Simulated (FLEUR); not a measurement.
# VClO: parallel and opposed starts, part 2 of 2

A self-consistent run ends on one state, which hangs on the start. Several orders of VClO are started in FLEUR and their energies compared.

FLEUR MaX-R8.1; PBE with U = 3.2 eV on V d; all-electron FLAPW, Dirac cores, scalar-relativistic bands.

So far, largest spin moment in the muffin-tin sphere (μB): step 2 (order 1, typed as ferro ++) 1.86; step 3 (start 2: antiferro +-) 1.83; step 4 (run 3 (antiferro q=(0,1/2,0) +-+-)) 1.85.

### 6. Order 5, typed as no spin polarisation

A spinless run shows what the cell costs with no moments; under a U that can hold a penalty on part-filled orbitals beside the lost exchange.

The k list default-1 (kpts.xml, not shown) is a Γ-centred 8×6×4 mesh.

The input, inp.xml:

```
<?xml version="1.0" encoding="UTF-8" standalone="no"?>
<fleurInput fleurInputVersion="0.39">
   <comment>
      VClO
   </comment>
   <calculationSetup>
      <cutoffs Kmax="4.4" Gmax="13.2" GmaxXC="13.2" numbands="0"/>
      <scfLoop itmax="120" minDistance="0.0001" maxIterBroyd="15" imix="Anderson" alpha="0.05" precondParam="0.0" spinf="2.0" sdNocoIR="T"/>
      <coreElectrons ctail="T" frcor="F" kcrel="0" coretail_lmax="0"/>
      <xcFunctional name="pbe" relativisticCorrections="F"/>
      <magnetism jspins="1"/>
      <soc l_soc="F" theta="0.0" phi="0.0" spav="F"/>
      <expertModes spex="0" secvar="F"/>
      <geometryOptimization l_f="F" forcealpha="1.0" forcemix="BFGS" epsdisp="0.00001" epsforce="0.00001"/>
      <ldaU l_linMix="F" mixParam="0.05" spinf="1.0"/>
   </calculationSetup>
   <cell>
      <bzIntegration valenceElectrons="52.0" mode="hist" fermiSmearingEnergy="0.00183747">
         <kPointListSelection listName="default-1"/>
         <xi:include xmlns:xi="http://www.w3.org/2001/XInclude" href="kpts.xml"> </xi:include>
      </bzIntegration>
      <xi:include xmlns:xi="http://www.w3.org/2001/XInclude" href="sym.xml"> </xi:include>
      <bulkLattice scale="1.0">
         <bravaisMatrix>
            <row-1>    6.2360962111799996     0.0000000000000000     0.0000000000000000</row-1>
            <row-2>    0.0000000000000000     7.1431647509879994     0.0000000000000000</row-2>
            <row-3>    0.0000000000000000     0.0000000000000000    14.9477336455860002</row-3>
         </bravaisMatrix>
      </bulkLattice>
   </cell>
   <atomSpecies>
      <species name="Vanadium (V)" element="V" atomicNumber="23">
         <mtSphere radius="2.32" gridPoints="767" logIncrement="0.016"/>
         <atomicCutoffs lmax="8" lnonsphr="6"/>
         <electronConfig flipSpins="F">
            <coreConfig>(1s1/2) (2s1/2) (2p1/2) (2p3/2)</coreConfig>
            <valenceConfig>(3s1/2) (3p1/2) (3p3/2) (4s1/2) (3d3/2) (3d5/2)</valenceConfig>
            <stateOccupation state="(3d3/2)" spinUp="0.600000" spinDown="0.600000"/>
            <stateOccupation state="(3d5/2)" spinUp="0.900000" spinDown="0.900000"/>
         </electronConfig>
         <energyParameters s="4" p="4" d="3" f="4"/>
         <ldaU l="2" U="3.2" J="0.0" l_amf="F"/>
         <lo type="SCLO" l="0" n="3" eDeriv="0"/>
         <lo type="SCLO" l="1" n="3" eDeriv="0"/>
      </species>
      <species name="Chlorine (Cl)" element="Cl" atomicNumber="17">
         <mtSphere radius="2.03" gridPoints="671" logIncrement="0.017"/>
         <atomicCutoffs lmax="8" lnonsphr="6"/>
         <electronConfig flipSpins="F">
            <coreConfig>(1s1/2) (2s1/2) (2p1/2) (2p3/2)</coreConfig>
            <valenceConfig>(3s1/2) (3p1/2) (3p3/2)</valenceConfig>
            <stateOccupation state="(3p1/2)" spinUp="0.833333" spinDown="0.833333"/>
            <stateOccupation state="(3p3/2)" spinUp="1.666667" spinDown="1.666667"/>
         </electronConfig>
         <energyParameters s="3" p="3" d="3" f="4"/>
      </species>
      <species name="Oxygen (O)" element="O" atomicNumber="8">
         <mtSphere radius="1.31" gridPoints="433" logIncrement="0.024"/>
         <atomicCutoffs lmax="6" lnonsphr="4"/>
         <electronConfig flipSpins="F">
            <coreConfig>(1s1/2)</coreConfig>
            <valenceConfig>(2s1/2) (2p1/2) (2p3/2)</valenceConfig>
            <stateOccupation state="(2p1/2)" spinUp="0.666667" spinDown="0.666667"/>
            <stateOccupation state="(2p3/2)" spinUp="1.333333" spinDown="1.333333"/>
         </electronConfig>
         <energyParameters s="2" p="2" d="3" f="4"/>
      </species>
   </atomSpecies>
   <atomGroups>
      <atomGroup species="Vanadium (V)">
         <relPos label="                   1">-1.000/4.000 1.000/4.000 .1148000000</relPos>
         <relPos label="                   2">1.000/4.000 -1.000/4.000 -.1148000000</relPos>
         <force calculate="T" relaxXYZ="TTT"/>
      </atomGroup>
      <atomGroup species="Chlorine (Cl)">
         <relPos label="                   3">1.000/4.000 1.000/4.000 .3279000000</relPos>
         <relPos label="                   4">-1.000/4.000 -1.000/4.000 -.3279000000</relPos>
         <force calculate="T" relaxXYZ="TTT"/>
      </atomGroup>
      <atomGroup species="Oxygen (O)">
         <relPos label="                   5">1.000/4.000 1.000/4.000 -.0458000000</relPos>
         <relPos label="                   6">-1.000/4.000 -1.000/4.000 .0458000000</relPos>
         <force calculate="T" relaxXYZ="TTT"/>
      </atomGroup>
   </atomGroups>
   <output dos="F" band="F" slice="F">
      <bandDOS minEnergy="-.5*Htr" maxEnergy="0.5*Htr" sigma="0.015" storeEVData="T"/>
      <plotting iplot="0" polar="F">
         <plot TwoD="T" vec1="  1.0  0.0  0.0" vec2="  0.0  1.0  0.0" vec3="  0.0  0.0  1.0" zero="  0.0  0.0  0.0" file="plot"/>
      </plotting>
      <moessbauerParams electricFieldGradient="F" isomerShift="F" coreHyperfine="F" valenceHyperfine="F"/>
   </output>
</fleurInput>
```

The input, crystal.txt:

```
VClO
&input film=F cartesian=F /
3.30000000000  0.00000000000  0.00000000000
0.00000000000  3.78000000000  0.00000000000
0.00000000000  0.00000000000  7.91000000000
1.8897261246
1.0 1.0 1.0

6
23 0.00000000000  0.50000000000  0.11480000000
23 0.50000000000  0.00000000000  0.88520000000
17 0.50000000000  0.50000000000  0.32790000000
17 0.00000000000  0.00000000000  0.67210000000
8 0.50000000000  0.50000000000  0.95420000000
8 0.00000000000  0.00000000000  0.04580000000

&kpt div1=8 div2=6 div3=4 gamma=T /
```

Launch:

```sh
OMP_NUM_THREADS=1 inpgen -f crystal.txt > inpgen.log  # inp.xml is then edited as shown
OMP_NUM_THREADS=1 mpirun -n 4 fleur_MPI > fleur.log
```

Wall time 13 min (4 MPI ranks of Arm Neoverse V2, shared host); peak memory 0.38 GiB.

The run stopped without converging, so none of its numbers is a property of the system.

After 120 cycles the density distance stands at 1.5 me/bohr³, above the threshold of 0.0001.

### 7. Energies of the orders

Free energies are divided by the number of seeded atoms, so that cells of unlike size compare. Wavevectors q in the names are fractions of the primitive cell's reciprocal vectors.

Orders:

| start | final state | typed order kept | energy over the lowest (meV a seeded atom) | largest sphere moment (μB) | net moment (μB a primitive cell) | mesh matched | CPU time (s) |
| --- | --- | --- | --- | --- | --- | --- | --- |
| ferro ++ | ferromagnetic | yes | 8.082 | 1.864 | 4 | yes | 1033 |
| antiferro +- | antiferromagnetic | yes | 17.55 | 1.831 | 0 | yes | 2886 |
| antiferro q=(0,1/2,0) +-+- | antiferromagnetic | yes | 0 | 1.851 | 0 | yes | 8301 |

### 8. Summary of results

| Item | Value |
| --- | --- |
| lowest state found | antiferromagnetic (typed antiferro q=(0,1/2,0) +-+-) |
| largest site spin moment | 1.85 μB |
| next finished state | ferromagnetic, 8.08 meV a seeded atom higher |

The lowest state found is antiferromagnetic, reached from the start antiferro q=(0,1/2,0) +-+-, with moments up to 1.85 μB. The next finished state costs 8.1 meV a seeded atom. 2 starts gave no converged result and are missing from the ranking; a lower order may hide there. Only 5 starts were tried; other patterns of signs, canted and longer-period orders were not.

[Logs and program files are shortened in this print: banners, set-up blocks, solver, clock and traceback lines can be left out without a mark of their own.]

[Logs are printed without paths, hosts, clocks, repeated set-up lines and the standing remarks that a program may print on its own settings, such as how far it seeks lower states.]

[Hosts, paths, dates, database ids (printed as entryN), source tags and the programs' standing remarks are cut or masked in the printed files.]

[Where a cell is said to come from a database of computed structures, the database is the Materials Project.]
